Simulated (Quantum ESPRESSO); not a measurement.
# CaSe (Fm-3m): a volume series of phonon spectra, part 3 of 9

Aim: how the vibrations of CaSe shift with volume, and the expansion that follows.

Measurements to reproduce:
- heat capacity C_P per formula unit 48.1 J/mol/K near room temperature (given in “High-Throughput Prediction of Finite-Temperature Properties using the Quasi-Harmonic Approximation”, 2016, arXiv:1603.06924)

Quantum ESPRESSO 7.5; DFT PBE+D3(BJ), scalar-relativistic, plane waves, GBRV ultrasoft pseudopotentials.

So far. Step 2 (A first coarse run): The start is under -1.1 GPa at this level and looks like an insulator or semiconductor on this mesh. Step 3 (Relaxation): After the last step pw.x solved the final cell once more on a basis chosen for it, which moves the energy without moving the atoms.

The database entry behind the starting cell differs from later determinations by our own check (0.1 to 0.3 % short, probably kX units), so it need not match the best structure at ambient conditions.

**4. Ground state at this cell**

A tight ground state at this cell gives the energy of this member; its pressure is the stress at this cutoff, which can carry an offset from the finite basis.

scf.in reads:

```
 &control
    calculation='scf',
    prefix='x',
    outdir='./tmp',
    pseudo_dir='./pseudo',
    tprnfor=.true.,
    tstress=.true.,
 /
 &system
    ibrav=0,
    nat=2,
    ntyp=2,
    ecutwfc=40.0,
    ecutrho=240.0,
    occupations='fixed',
    nbnd=10,
    vdw_corr='grimme-d3',
    dftd3_version=4,
    dftd3_threebody=.false.,
 /
 &electrons
    conv_thr=1.0d-12,
    mixing_beta=0.7,
    electron_maxstep=100,
 /
ATOMIC_SPECIES
 Ca     40.0780  Ca.upf
 Se     78.9710  Se.upf
CELL_PARAMETERS angstrom
     0.000000000    2.934357966    2.934357966
     2.934357966    0.000000000    2.934357966
     2.934357966    2.934357966    0.000000000
ATOMIC_POSITIONS crystal
 Ca     0.000000000   0.000000000   0.000000000
 Se     0.500000000   0.500000000   0.500000000
K_POINTS automatic
 8 8 8 0 0 0
```

Command:

```
$ OMP_NUM_THREADS=1 mpirun -n 4 pw.x -nk 4 -in scf.in > scf.out
```

The log of the run:

```text
[banner, memory and clock lines left out]
Program PWSCF v.7.5

     Message from routine setup:
     using ibrav=0 with symmetry is DISCOURAGED, use correct ibrav instead

     G-vector sticks info

     bravais-lattice index     =            0
     lattice parameter (alat)  =       7.8420  a.u.
     unit-cell volume          =     341.0090 (a.u.)^3
     number of atoms/cell      =            2
     number of atomic types    =            2
     number of electrons       =        16.00
     number of Kohn-Sham states=           10
     kinetic-energy cutoff     =      40.0000  Ry
     charge density cutoff     =     240.0000  Ry
     scf convergence threshold =      1.0E-12
     mixing beta               =       0.7000
     number of iterations used =            8  plain     mixing
     Exchange-correlation= SLA  PW   PBE  PBE
                           (   1   4   3   4   0   0   0)

     celldm(1)=   7.842002  celldm(2)=   0.000000  celldm(3)=   0.000000
     celldm(4)=   0.000000  celldm(5)=   0.000000  celldm(6)=   0.000000

     crystal axes: (cart. coord. in units of alat)
               a(1) = (   0.000000   0.707107   0.707107 )
               a(2) = (   0.707107   0.000000   0.707107 )
               a(3) = (   0.707107   0.707107   0.000000 )

     reciprocal axes: (cart. coord. in units 2 pi/alat)
               b(1) = ( -0.707107  0.707107  0.707107 )
               b(2) = (  0.707107 -0.707107  0.707107 )
               b(3) = (  0.707107  0.707107 -0.707107 )

     PseudoPot. # 1 for Ca read from file:
     ./pseudo/Ca.upf
     Pseudo is Ultrasoft + core correction, Zval = 10.0
     Using radial grid of  845 points,  6 beta functions with:
                l(1) =   0
                l(2) =   0
                l(3) =   1
                l(4) =   1
                l(5) =   2
                l(6) =   2
     Q(r) pseudized with  8 coefficients,  rinner =    1.500   1.500   1.500
                                                       1.500   1.500

     PseudoPot. # 2 for Se read from file:
     ./pseudo/Se.upf
     Pseudo is Ultrasoft + core correction, Zval =  6.0
     Using radial grid of  877 points,  6 beta functions with:
                l(1) =   0
                l(2) =   0
                l(3) =   1
                l(4) =   1
                l(5) =   2
                l(6) =   2
     Q(r) pseudized with  8 coefficients,  rinner =    1.300   1.300   1.300
                                                       1.300   1.300

     atomic species   valence    mass     pseudopotential
     Ca               10.00    40.07800     Ca( 1.00)
     Se                6.00    78.97100     Se( 1.00)

     48 Sym. Ops., with inversion, found

   Cartesian axes

     site n.     atom                  positions (alat units)
         1        Ca     tau(   1) = (   0.0000000   0.0000000   0.0000000  )
         2        Se     tau(   2) = (   0.7071068   0.7071068   0.7071068  )

     DFT-D3 Dispersion Correction (no 3-body):
       Reference C6 values for interpolation:

         atom   Coordination number   C6
         Ca         0.000          4705.37
         Ca         0.983          3050.38
         Ca         1.935           686.67
         Se         0.000           427.35
         Se         0.990           427.57
         Se         1.981           421.05

       Values used:

         atom   Coordination number  R0_AB[au]  C6      C8
         Ca        11.432            3.877    686.67 103151.01
         Se         5.958            3.332    421.05  29958.36

         Molecular C6 ( Ry / a.u.^6 ) =      2157.16

     number of k points=    29
                       cart. coord. in units 2pi/alat
        k(    1) = (   0.0000000   0.0000000   0.0000000), wk =   0.0039062
        k(    2) = (   0.0883883   0.0883883  -0.0883883), wk =   0.0312500
        k(    3) = (   0.1767767   0.1767767  -0.1767767), wk =   0.0312500
        k(    4) = (   0.2651650   0.2651650  -0.2651650), wk =   0.0312500
        k(    5) = (  -0.3535534  -0.3535534   0.3535534), wk =   0.0156250
        k(    6) = (   0.1767767   0.0000000   0.0000000), wk =   0.0234375
        k(    7) = (   0.2651650   0.0883883  -0.0883883), wk =   0.0937500
        k(    8) = (   0.3535534   0.1767767  -0.1767767), wk =   0.0937500
        k(    9) = (  -0.2651650  -0.4419417   0.4419417), wk =   0.0937500
        k(   10) = (  -0.1767767  -0.3535534   0.3535534), wk =   0.0937500
        k(   11) = (  -0.0883883  -0.2651650   0.2651650), wk =   0.0937500
        k(   12) = (   0.0000000  -0.1767767   0.1767767), wk =   0.0468750
        k(   13) = (   0.3535534   0.0000000   0.0000000), wk =   0.0234375
        k(   14) = (   0.4419417   0.0883883  -0.0883883), wk =   0.0937500
        k(   15) = (  -0.1767767  -0.5303301   0.5303301), wk =   0.0937500
        k(   16) = (  -0.0883883  -0.4419417   0.4419417), wk =   0.0937500
[...]
k(   22) = (   0.3535534   0.1767767   0.0000000), wk =   0.0937500
        k(   23) = (  -0.2651650  -0.4419417   0.6187184), wk =   0.1875000
        k(   24) = (  -0.1767767  -0.3535534   0.5303301), wk =   0.0937500
        k(   25) = (  -0.1767767  -0.5303301   0.7071068), wk =   0.0937500
        k(   26) = (  -0.0883883  -0.4419417   0.6187184), wk =   0.1875000
        k(   27) = (   0.0000000  -0.3535534   0.5303301), wk =   0.0937500
        k(   28) = (  -0.7071068   0.1767767  -0.0000000), wk =   0.0468750
        k(   29) = (  -0.7071068   0.3535534   0.0000000), wk =   0.0234375

     Dense  grid:    21547 G-vectors     FFT dimensions: (  40,  40,  40)

     Smooth grid:    11575 G-vectors     FFT dimensions: (  32,  32,  32)

     Initial potential from superposition of free atoms

     starting charge      15.9945, renormalised to      16.0000
     Starting wfcs are   14 randomized atomic wfcs

     per-process dynamical memory:    39.6 Mb

     Self-consistent Calculation

     iteration #  1     ecut=    40.00 Ry     beta= 0.70
     Davidson diagonalization with overlap
     ethr =  1.00E-02,  avg # of iterations =  2.1

     Threshold (ethr) on eigenvalues was too large:
     Diagonalizing with lowered threshold

     Davidson diagonalization with overlap
     ethr =  2.97E-04,  avg # of iterations =  2.4

     total energy              =    -118.86663811 Ry
     estimated scf accuracy    <       0.04330412 Ry

     iteration #  2     ecut=    40.00 Ry     beta= 0.70
     Davidson diagonalization with overlap
     ethr =  2.71E-04,  avg # of iterations =  2.4

     total energy              =    -118.87586595 Ry
     estimated scf accuracy    <       0.00783507 Ry

     iteration #  3     ecut=    40.00 Ry     beta= 0.70
     Davidson diagonalization with overlap
     ethr =  4.90E-05,  avg # of iterations =  3.0

     total energy              =    -118.87774794 Ry
     estimated scf accuracy    <       0.00030425 Ry

     iteration #  4     ecut=    40.00 Ry     beta= 0.70
     Davidson diagonalization with overlap
     ethr =  1.90E-06,  avg # of iterations =  7.1

     total energy              =    -118.87779372 Ry
     estimated scf accuracy    <       0.00004706 Ry

     iteration #  5     ecut=    40.00 Ry     beta= 0.70
     Davidson diagonalization with overlap
     ethr =  2.94E-07,  avg # of iterations =  3.1

     total energy              =    -118.87780564 Ry
     estimated scf accuracy    <       0.00000071 Ry

     iteration #  6     ecut=    40.00 Ry     beta= 0.70
     Davidson diagonalization with overlap
     ethr =  4.42E-09,  avg # of iterations =  7.9

     total energy              =    -118.87780835 Ry
     estimated scf accuracy    <       0.00000057 Ry

     iteration #  7     ecut=    40.00 Ry     beta= 0.70
     Davidson diagonalization with overlap
     ethr =  3.54E-09,  avg # of iterations =  2.3

     total energy              =    -118.87780847 Ry
     estimated scf accuracy    <          4.4E-09 Ry

     iteration #  8     ecut=    40.00 Ry     beta= 0.70
     Davidson diagonalization with overlap
     ethr =  2.76E-11,  avg # of iterations =  7.3

     total energy              =    -118.87780848 Ry
     estimated scf accuracy    <          1.5E-09 Ry

     iteration #  9     ecut=    40.00 Ry     beta= 0.70
     Davidson diagonalization with overlap
     ethr =  9.44E-12,  avg # of iterations =  3.1

     total energy              =    -118.87780848 Ry
     estimated scf accuracy    <          4.5E-10 Ry

     iteration # 10     ecut=    40.00 Ry     beta= 0.70
     Davidson diagonalization with overlap
     ethr =  2.80E-12,  avg # of iterations =  2.2

     total energy              =    -118.87780848 Ry
     estimated scf accuracy    <          6.5E-12 Ry

     iteration # 11     ecut=    40.00 Ry     beta= 0.70
     Davidson diagonalization with overlap
     ethr =  1.00E-13,  avg # of iterations =  6.6

     total energy              =    -118.87780848 Ry
     estimated scf accuracy    <          1.3E-12 Ry

     iteration # 12     ecut=    40.00 Ry     beta= 0.70
     Davidson diagonalization with overlap
     ethr =  1.00E-13,  avg # of iterations =  1.0

     End of self-consistent calculation

          k = 0.0000 0.0000 0.0000 (  1459 PWs)   bands (ev):

   -33.4237 -14.4169 -14.4169 -14.4169  -5.6039   6.2769   6.2769   6.2769
     9.7511   9.9750

          k = 0.0884 0.0884-0.0884 (  1444 PWs)   bands (ev):

   -33.4225 -14.4360 -14.4181 -14.4181  -5.5057   5.4937   6.0255   6.0255
     9.9163  10.1934

          k = 0.1768 0.1768-0.1768 (  1447 PWs)   bands (ev):

   -33.4198 -14.4816 -14.4211 -14.4211  -5.2560   4.2253   5.5464   5.5464
    10.0208  10.7262

          k = 0.2652 0.2652-0.2652 (  1447 PWs)   bands (ev):

   -33.4171 -14.5262 -14.4241 -14.4241  -4.9844   3.2635   5.1696   5.1696
    10.4031  11.4259

          k =-0.3536-0.3536 0.3536 (  1458 PWs)   bands (ev):

   -33.4160 -14.5443 -14.4253 -14.4253  -4.8639   2.9062   5.0326   5.0326
    10.8307  11.8202

          k = 0.1768 0.0000 0.0000 (  1439 PWs)   bands (ev):

   -33.4222 -14.4345 -14.4222 -14.4222  -5.4792   5.2602   6.0364   6.0364
     9.6265  10.2725

          k = 0.2652 0.0884-0.0884 (  1447 PWs)   bands (ev):

   -33.4200 -14.4672 -14.4272 -14.4245  -5.2963   4.4119   5.5939   5.7046
     9.5976  10.6892

          k = 0.3536 0.1768-0.1768 (  1452 PWs)   bands (ev):

   -33.4173 -14.5090 -14.4302 -14.4290  -5.0494   3.5772   5.0969   5.3127
     9.9494  11.3682

          k =-0.2652-0.4419 0.4419 (  1455 PWs)   bands (ev):

   -33.4156 -14.5340 -14.4347 -14.4294  -4.8844   3.1048   4.8594   5.0710
    10.5961  11.7730

          k =-0.1768-0.3536 0.3536 (  1459 PWs)   bands (ev):

   -33.4160 -14.5285 -14.4379 -14.4254  -4.9160   3.1960   4.9222   5.0636
    10.7142  11.4650

          k =-0.0884-0.2652 0.2652 (  1453 PWs)   bands (ev):

   -33.4182 -14.4966 -14.4359 -14.4204  -5.1211   3.8210   5.2587   5.2934
    10.3310  10.7974

          k = 0.0000-0.1768 0.1768 (  1456 PWs)   bands (ev):

   -33.4209 -14.4580 -14.4279 -14.4174  -5.3630   4.7334   5.6821   5.7508
    10.1922  10.5282

          k = 0.3536 0.0000 0.0000 (  1475 PWs)   bands (ev):

   -33.4186 -14.4709 -14.4350 -14.4350  -5.2218   4.1069   5.6460   5.6460
     8.9597  10.8515

          k = 0.4419 0.0884-0.0884 (  1444 PWs)   bands (ev):

   -33.4164 -14.4943 -14.4423 -14.4401  -5.0729   3.7532   5.2012   5.4124
     9.0420  11.3332

          k =-0.1768-0.5303 0.5303 (  1461 PWs)   bands (ev):

   -33.4148 -14.5113 -14.4546 -14.4394  -4.9327   3.5595   4.6257   5.1685
[...]
k =-0.0884-0.4419 0.4419 (  1471 PWs)   bands (ev):

   -33.4146 -14.5121 -14.4648 -14.4333  -4.8869   3.5041   4.4261   5.0460
[...]
k = 0.0000-0.3536 0.3536 (  1464 PWs)   bands (ev):

[...]
k = 0.5303-0.0000 0.0000 (  1455 PWs)   bands (ev):

[...]
k =-0.0884-0.6187 0.6187 (  1463 PWs)   bands (ev):

[...]
k = 0.0000-0.5303 0.5303 (  1472 PWs)   bands (ev):

[...]
k =-0.7071 0.0000 0.0000 (  1428 PWs)   bands (ev):

[...]
k = 0.3536 0.1768 0.0000 (  1450 PWs)   bands (ev):

   -33.4178 -14.4882 -14.4417 -14.4266  -5.1303   3.9015   5.2877   5.3391
     9.6799  11.0200

          k =-0.2652-0.4419 0.6187 (  1462 PWs)   bands (ev):

   -33.4156 -14.5105 -14.4511 -14.4318  -4.9566   3.5170   4.7962   5.0892
    10.1682  11.5469

          k =-0.1768-0.3536 0.5303 (  1452 PWs)   bands (ev):

   -33.4147 -14.5202 -14.4531 -14.4354  -4.8820   3.3715   4.5976   4.9965
    10.7801  11.0684

          k =-0.1768-0.5303 0.7071 (  1442 PWs)   bands (ev):

   -33.4148 -14.5010 -14.4556 -14.4453  -4.9822   3.6991   4.9810   5.0701
     9.2331  11.4092

          k =-0.0884-0.4419 0.6187 (  1458 PWs)   bands (ev):

   -33.4139 -14.4983 -14.4708 -14.4481  -4.9098   3.8374   4.4002   4.9186
     9.9378  11.4583

          k = 0.0000-0.3536 0.5303 (  1463 PWs)   bands (ev):

   -33.4142 -14.4992 -14.4739 -14.4407  -4.8985   3.7384   4.3623   4.9222
    10.8117  10.8660

          k =-0.7071 0.1768-0.0000 (  1460 PWs)   bands (ev):

   -33.4135 -14.5000 -14.4613 -14.4572  -4.9499   3.8296   4.8811   4.9055
     9.0723  11.4695

          k =-0.7071 0.3536 0.0000 (  1448 PWs)   bands (ev):

   -33.4135 -14.4806 -14.4806 -14.4609  -4.9006   4.2410   4.2410   4.5523
    10.6979  10.6979

     highest occupied, lowest unoccupied level (ev):     6.2769    8.2460

!    total energy              =    -118.87780848 Ry
     estimated scf accuracy    <          1.0E-12 Ry

     The total energy is the sum of the following terms:
     one-electron contribution =     -28.26447771 Ry
     hartree contribution      =      19.21434938 Ry
     xc contribution           =     -41.75901096 Ry
     ewald contribution        =     -68.01542912 Ry
     DFT-D3 Dispersion         =      -0.05324008 Ry

     convergence has been achieved in  12 iterations

     Forces acting on atoms (cartesian axes, Ry/au):

     atom    1 type  1   force =    -0.00000000    0.00000000    0.00000000
     atom    2 type  2   force =    -0.00000000    0.00000000    0.00000000

     Total force =     0.000000     Total SCF correction =     0.000000

     Computing stress (Cartesian axis) and pressure

          total   stress  (Ry/bohr**3)                   (kbar)     P=       -0.01
  -0.00000008  -0.00000000  -0.00000000           -0.01       -0.00       -0.00
   0.00000000  -0.00000008  -0.00000000            0.00       -0.01       -0.00
  -0.00000000  -0.00000000  -0.00000008           -0.00       -0.00       -0.01

     XML data file, charge density, pseudopotentials, collected wavefunctions
```

It took 3.9 s on 4 MPI ranks of Arm Neoverse V2, shared host.

On a basis chosen for the relaxed cell the pressure is -0.001 GPa, small enough for phonons.

**5. Ph1.000 field d3hess**

d3hess.in reads:

```
 &input
    prefix='x',
    outdir='./tmp',
    step=0.001,
 /
```

Command:

```
$ d3hess.x -in d3hess.in > d3hess.out
```

The log of the run:

```text
[banner, memory and clock lines left out]
Program d3hess v.7.5

     ./tmp/x.save/

     IMPORTANT: XC functional enforced from input :
     Exchange-correlation= PBE
                           (   1   4   3   4   0   0   0)
     Any further DFT definition will be discarded
     Please, verify this is what you really want

     G-vector sticks info

     Differentiation step:           0.001000000000
     DFT-D3 version:    4
     DFT-D3 threebody: F
     Using a general (and memory consuming) algorithm for any q

 |G(force)| =   1.1647772530039589E-002  supercell gradient
 |G(force)| =   5.2491527889625803E-008  supercell gradient for atoms in the unit cell
 |G(force)| =   5.2491527889625803E-008  unit cell gradient

     Number of images for CN:    7   7   7

     Number of images for VdW:   15  15  15

     DFT-D3 dispersion forces in the unit cell:
     atom    1 type  1   force =    -0.00000002   -0.00000002   -0.00000002
     atom    2 type  2   force =     0.00000002    0.00000002    0.00000002

     Number of cells replicated along each semiaxis:   15  15  15

     Number of cells used for Hessian allocations:   15  15  15
     Number of cells in the supercell (Hessian):     29791
     Number of atoms in the supercell (Hessian):     59582
     Hessian allocation dimensions:   1072476

     Three body terms in DFT-D3 disabled for Hessian calculation
     Displacement step:    1   1  -1

 |G(force)| =   1.2054406905094356E-002  supercell gradient
 |G(force)| =   1.4871002852911825E-007  supercell gradient for atoms in the unit cell
 |G(force)| =   1.4871002852911825E-007  unit cell gradient
     Displacement step:    1   1   1

 |G(force)| =   1.2054353822715778E-002  supercell gradient
 |G(force)| =   8.0346639858817239E-008  supercell gradient for atoms in the unit cell
 |G(force)| =   8.0346639858817239E-008  unit cell gradient
 |H(unit cell)| =   1.9246038959459934E-007
     Displacement step:    1   2  -1

 |G(force)| =   1.2054406905094217E-002  supercell gradient
 |G(force)| =   1.4871002852954224E-007  supercell gradient for atoms in the unit cell
 |G(force)| =   1.4871002852954224E-007  unit cell gradient
     Displacement step:    1   2   1

 |G(force)| =   1.2054353822715802E-002  supercell gradient
 |G(force)| =   8.0346639859332487E-008  supercell gradient for atoms in the unit cell
 |G(force)| =   8.0346639859332487E-008  unit cell gradient
 |H(unit cell)| =   1.9246038959469802E-007
     Displacement step:    1   3  -1

 |G(force)| =   1.2054406905094215E-002  supercell gradient
 |G(force)| =   1.4871002852978606E-007  supercell gradient for atoms in the unit cell
 |G(force)| =   1.4871002852978606E-007  unit cell gradient
     Displacement step:    1   3   1

 |G(force)| =   1.2054353822715760E-002  supercell gradient
 |G(force)| =   8.0346639860098945E-008  supercell gradient for atoms in the unit cell
 |G(force)| =   8.0346639860098945E-008  unit cell gradient
 |H(unit cell)| =   1.9246038959540783E-007
     Displacement step:    2   1  -1

 |G(force)| =   1.1647749243582245E-002  supercell gradient
 |G(force)| =   9.3836585046490858E-008  supercell gradient for atoms in the unit cell
 |G(force)| =   9.3836585046490858E-008  unit cell gradient
     Displacement step:    2   1   1

 |G(force)| =   1.1648092793170691E-002  supercell gradient
 |G(force)| =   1.6219997372388758E-007  supercell gradient for atoms in the unit cell
 |G(force)| =   1.6219997372388758E-007  unit cell gradient
 |H(unit cell)| =   2.1944027997643496E-007
     Displacement step:    2   2  -1

 |G(force)| =   1.1647749243582028E-002  supercell gradient
 |G(force)| =   9.3836585048876447E-008  supercell gradient for atoms in the unit cell
 |G(force)| =   9.3836585048876447E-008  unit cell gradient
     Displacement step:    2   2   1

 |G(force)| =   1.1648092793170918E-002  supercell gradient
 |G(force)| =   1.6219997372365626E-007  supercell gradient for atoms in the unit cell
 |G(force)| =   1.6219997372365626E-007  unit cell gradient
 |H(unit cell)| =   2.1944027997569288E-007
     Displacement step:    2   3  -1

 |G(force)| =   1.1647749243582301E-002  supercell gradient
 |G(force)| =   9.3836585053181836E-008  supercell gradient for atoms in the unit cell
 |G(force)| =   9.3836585053181836E-008  unit cell gradient
     Displacement step:    2   3   1

 |G(force)| =   1.1648092793170969E-002  supercell gradient
 |G(force)| =   1.6219997372321094E-007  supercell gradient for atoms in the unit cell
 |G(force)| =   1.6219997372321094E-007  unit cell gradient
 |H(unit cell)| =   2.1944027998151337E-007

     Writing Hessian on file: ./tmp/x.hess

Note: The following floating-point exceptions are signalling: IEEE_UNDERFLOW_FLAG
```

It took 1.4 s on 1 thread.

[end of part 3 of 9]

[Logs are printed without paths, hosts, clocks, repeated set-up lines and the standing remarks that a program may print on its own settings, such as how far it seeks lower states.]

[Hosts, paths, dates, database ids (printed as entryN), source tags and the programs' standing remarks are cut or masked in the printed files.]

[A step with changed settings may run another functional than the one named; its input shows which.]

[Of the runs on displaced cells, only some may be shown.]
